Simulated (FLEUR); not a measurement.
# LaCrAsO: parallel and opposed starts, part 3 of 3

Wanted: the moments of LaCrAsO and the energy of each order that was tried.

FLEUR MaX-R8.1; PBE; all-electron FLAPW, Dirac cores, scalar-relativistic bands.

So far. Step 2 (Run 1 (ferro ++)): After 34 cycles the largest moment stands at 2.29 μB. Step 3 (Start 2: antiferro +-): It lies 137 meV a seeded atom under the first start, and its largest moment is 2.58 μB against 2.29 μB.

## (4) Order 3, typed as no spin polarisation

Without spin polarisation no moment can form, so the difference from the other runs is what forming moments gains.

Input file inp.xml:

```
<?xml version="1.0" encoding="UTF-8" standalone="no"?>
<fleurInput fleurInputVersion="0.39">
   <comment>
      LaCrAsO
   </comment>
   <calculationSetup>
      <cutoffs Kmax="3.82" Gmax="11.5" GmaxXC="11.5" numbands="0"/>
      <scfLoop itmax="90" minDistance="0.00002" maxIterBroyd="15" imix="Anderson" alpha="0.05" precondParam="0.0" spinf="2.0" sdNocoIR="T"/>
      <coreElectrons ctail="T" frcor="F" kcrel="0" coretail_lmax="0"/>
      <xcFunctional name="pbe" relativisticCorrections="F"/>
      <magnetism jspins="1"/>
      <soc l_soc="F" theta="0.0" phi="0.0" spav="F"/>
      <expertModes spex="0" secvar="F"/>
      <geometryOptimization l_f="F" forcealpha="1.0" forcemix="BFGS" epsdisp="0.00001" epsforce="0.00001"/>
      <ldaU l_linMix="F" mixParam="0.05" spinf="1.0"/>
   </calculationSetup>
   <cell>
      <bzIntegration valenceElectrons="92.0" mode="hist" fermiSmearingEnergy="0.00183747">
         <kPointListSelection listName="default-1"/>
         <xi:include xmlns:xi="http://www.w3.org/2001/XInclude" href="kpts.xml"> </xi:include>
      </bzIntegration>
      <xi:include xmlns:xi="http://www.w3.org/2001/XInclude" href="sym.xml"> </xi:include>
      <bulkLattice scale="1.0">
         <bravaisMatrix>
            <row-1>    7.6367612147335198     0.0000000000000000     0.0000000000000000</row-1>
            <row-2>    0.0000000000000000     7.6367612147335198     0.0000000000000000</row-2>
            <row-3>    0.0000000000000000     0.0000000000000000    16.9816458734929796</row-3>
         </bravaisMatrix>
      </bulkLattice>
   </cell>
   <atomSpecies>
      <species name="Lanthanum (La)" element="La" atomicNumber="57">
         <mtSphere radius="2.78" gridPoints="919" logIncrement="0.014"/>
         <atomicCutoffs lmax="10" lnonsphr="8"/>
         <electronConfig flipSpins="F">
            <coreConfig>(1s1/2) (2s1/2) (2p1/2) (2p3/2) (3s1/2) (3p1/2) (3p3/2) (4s1/2) (3d3/2) (3d5/2) (4p1/2) (4p3/2) (4d3/2) (4d5/2)</coreConfig>
            <valenceConfig>(5s1/2) (5p1/2) (5p3/2) (6s1/2) (5d3/2) (5d5/2)</valenceConfig>
            <stateOccupation state="(5d3/2)" spinUp="0.200000" spinDown="0.200000"/>
            <stateOccupation state="(5d5/2)" spinUp="0.300000" spinDown="0.300000"/>
         </electronConfig>
         <energyParameters s="6" p="6" d="5" f="4"/>
         <lo type="SCLO" l="0" n="5" eDeriv="0"/>
         <lo type="SCLO" l="1" n="5" eDeriv="0"/>
      </species>
      <species name="Chromium (Cr)" element="Cr" atomicNumber="24">
         <mtSphere radius="2.3" gridPoints="761" logIncrement="0.016"/>
         <atomicCutoffs lmax="8" lnonsphr="6"/>
         <electronConfig flipSpins="F">
            <coreConfig>(1s1/2) (2s1/2) (2p1/2) (2p3/2)</coreConfig>
            <valenceConfig>(3s1/2) (3p1/2) (3p3/2) (4s1/2) (3d3/2) (3d5/2)</valenceConfig>
            <stateOccupation state="(4s1/2)" spinUp="0.500000" spinDown="0.500000"/>
            <stateOccupation state="(3d3/2)" spinUp="1.000000" spinDown="1.000000"/>
            <stateOccupation state="(3d5/2)" spinUp="1.500000" spinDown="1.500000"/>
         </electronConfig>
         <energyParameters s="4" p="4" d="3" f="4"/>
         <lo type="SCLO" l="0" n="3" eDeriv="0"/>
         <lo type="SCLO" l="1" n="3" eDeriv="0"/>
      </species>
      <species name="Arsenic (As)" element="As" atomicNumber="33">
         <mtSphere radius="2.3" gridPoints="761" logIncrement="0.016"/>
         <atomicCutoffs lmax="8" lnonsphr="6"/>
         <electronConfig flipSpins="F">
            <coreConfig>(1s1/2) (2s1/2) (2p1/2) (2p3/2) (3s1/2) (3p1/2) (3p3/2)</coreConfig>
            <valenceConfig>(4s1/2) (3d3/2) (3d5/2) (4p1/2) (4p3/2)</valenceConfig>
            <stateOccupation state="(4p1/2)" spinUp="0.500000" spinDown="0.500000"/>
            <stateOccupation state="(4p3/2)" spinUp="1.000000" spinDown="1.000000"/>
         </electronConfig>
         <energyParameters s="4" p="4" d="3" f="4"/>
      </species>
      <species name="Oxygen (O)" element="O" atomicNumber="8">
         <mtSphere radius="1.57" gridPoints="519" logIncrement="0.02"/>
         <atomicCutoffs lmax="6" lnonsphr="4"/>
         <electronConfig flipSpins="F">
            <coreConfig>(1s1/2)</coreConfig>
            <valenceConfig>(2s1/2) (2p1/2) (2p3/2)</valenceConfig>
            <stateOccupation state="(2p1/2)" spinUp="0.666667" spinDown="0.666667"/>
            <stateOccupation state="(2p3/2)" spinUp="1.333333" spinDown="1.333333"/>
         </electronConfig>
         <energyParameters s="2" p="2" d="3" f="4"/>
      </species>
   </atomSpecies>
   <atomGroups>
      <atomGroup species="Lanthanum (La)">
         <relPos label="                   1">1.000/4.000 -1.000/4.000 .1365000000</relPos>
         <relPos label="                   2">-1.000/4.000 1.000/4.000 -.1365000000</relPos>
         <force calculate="T" relaxXYZ="TTT"/>
      </atomGroup>
      <atomGroup species="Chromium (Cr)">
         <relPos label="                   3">-1.000/4.000 -1.000/4.000 1.000/2.000</relPos>
         <relPos label="                   4">1.000/4.000 1.000/4.000 1.000/2.000</relPos>
         <force calculate="T" relaxXYZ="TTT"/>
      </atomGroup>
      <atomGroup species="Arsenic (As)">
         <relPos label="                   5">1.000/4.000 -1.000/4.000 -.3375000000</relPos>
         <relPos label="                   6">-1.000/4.000 1.000/4.000 .3375000000</relPos>
         <force calculate="T" relaxXYZ="TTT"/>
      </atomGroup>
      <atomGroup species="Oxygen (O)">
         <relPos label="                   7">-1.000/4.000 -1.000/4.000 .0000000000</relPos>
         <relPos label="                   8">1.000/4.000 1.000/4.000 .0000000000</relPos>
         <force calculate="T" relaxXYZ="TTT"/>
      </atomGroup>
   </atomGroups>
   <output dos="F" band="F" slice="F">
      <bandDOS minEnergy="-.5*Htr" maxEnergy="0.5*Htr" sigma="0.015" storeEVData="T"/>
      <plotting iplot="0" polar="F">
         <plot TwoD="T" vec1="  1.0  0.0  0.0" vec2="  0.0  1.0  0.0" vec3="  0.0  0.0  1.0" zero="  0.0  0.0  0.0" file="plot"/>
      </plotting>
      <moessbauerParams electricFieldGradient="F" isomerShift="F" coreHyperfine="F" valenceHyperfine="F"/>
   </output>
</fleurInput>
```

Input file crystal.txt:

```
LaCrAsO
&input film=F cartesian=F /
4.04120000000  0.00000000000  0.00000000000
0.00000000000  4.04120000000  0.00000000000
0.00000000000  0.00000000000  8.98630000000
1.8897261246
1.0 1.0 1.0

8
57 0.50000000000  0.00000000000  0.13650000000
57 0.00000000000  0.50000000000  0.86350000000
24 0.00000000000  0.00000000000  0.50000000000
24 0.50000000000  0.50000000000  0.50000000000
33 0.50000000000  0.00000000000  0.66250000000
33 0.00000000000  0.50000000000  0.33750000000
8 0.00000000000  0.00000000000  0.00000000000
8 0.50000000000  0.50000000000  0.00000000000

&kpt div1=8 div2=8 div3=4 gamma=T /
```

Started as:

```sh
$ OMP_NUM_THREADS=1 inpgen -f crystal.txt > inpgen.log  # inp.xml is then edited as shown
$ OMP_NUM_THREADS=1 mpirun -n 4 fleur_MPI > fleur.log
```

Output:

```text
[banner, memory and clock lines left out]
Welcome to FLEUR        (www.flapw.de)
      MaX-Release 8.1          (www.max-centre.eu)

 ========== k-point set info ==========
 Selected k-point list: default-1
 k-point list type: mesh
 0 x 0 x 0
 Number of k points: 48

 [... set-up left out ...]
 Iteration:     1   Distance:      31.09124365 me/bohr^3
 Iteration:     2   Distance:      15.25882165 me/bohr^3
 Iteration:     3   Distance:      11.60342900 me/bohr^3
 Iteration:     4   Distance:       6.53495549 me/bohr^3
 Iteration:     5   Distance:       6.27832263 me/bohr^3
[...]
<FermiEnergy value="0.3512604731" units="Htr"/>
         [... left out ...]
         <totalEnergy value="   -23770.1004862094" units="Htr">
            <sumOfEigenvalues value="   -14372.4469867316">
               <coreElectrons value="-14329.9830534912"/>
               <valenceElectrons value="-42.4639332404"/>
            </sumOfEigenvalues>
         [... left out ...]
            <freeEnergy value="-23770.1035555332"/>
            <extrapolationTo0K value="-23770.1020208713"/>
         </totalEnergy>
         <densityConvergence units="me/bohr^3">
            <chargeDensity spin="1" distance="0.0000038999"/>
         </densityConvergence>
      </iteration>
```

It took 2.7 min on 4 MPI ranks of Arm Neoverse V1, shared host; peak memory 0.4 GiB.

This step gave:

```
free energy                                                       : -646817.4690 eV
program's band gap on this mesh (in a metal only a level spacing) : 0.003155 eV
final state                                                       : non-magnetic (no spin polarisation)
```

It lies 308 meV a seeded atom over the first start.

## (5) The states side by side

Free energies are divided by the number of seeded atoms.

Orders:

| start | final state | typed order kept | energy over the lowest (meV a seeded atom) | largest sphere moment (μB) | net moment (μB a primitive cell) | mesh matched | CPU time (s) |
| --- | --- | --- | --- | --- | --- | --- | --- |
| ferro ++ | ferromagnetic, with opposed induced moments | yes | 137 | 2.29 | 4.707 | yes | 1652 |
| antiferro +- | antiferromagnetic | yes | 0 | 2.58 | 0 | yes | 3870 |
| no spin polarisation | non-magnetic | - | 444.7 | 0 | 0 | yes | 643.3 |

## (6) Outcome

```
lowest state found                 : antiferromagnetic (typed antiferro +-)
largest site spin moment           : 2.58 μB
next finished state                : ferromagnetic, with opposed induced moments, 137 meV a seeded atom higher
energy gained by spin polarisation : 445 meV a seeded atom
```

What this shows: The lowest state found is antiferromagnetic, reached from the start antiferro +-, with moments up to 2.58 μB. The next finished state costs 137 meV a seeded atom. This is the lowest of 3 finished starts, no proof of the ground state.

[Logs and program files are shortened in this print: banners, set-up blocks, solver, clock and traceback lines can be left out without a mark of their own.]

[Logs are printed without paths, hosts, clocks, repeated set-up lines and the standing remarks that a program may print on its own settings, such as how far it seeks lower states.]

[Hosts, paths, dates, database ids (printed as entryN), source tags and the programs' standing remarks are cut or masked in the printed files.]

[Where a cell is said to come from a database of computed structures, the database is the Materials Project.]
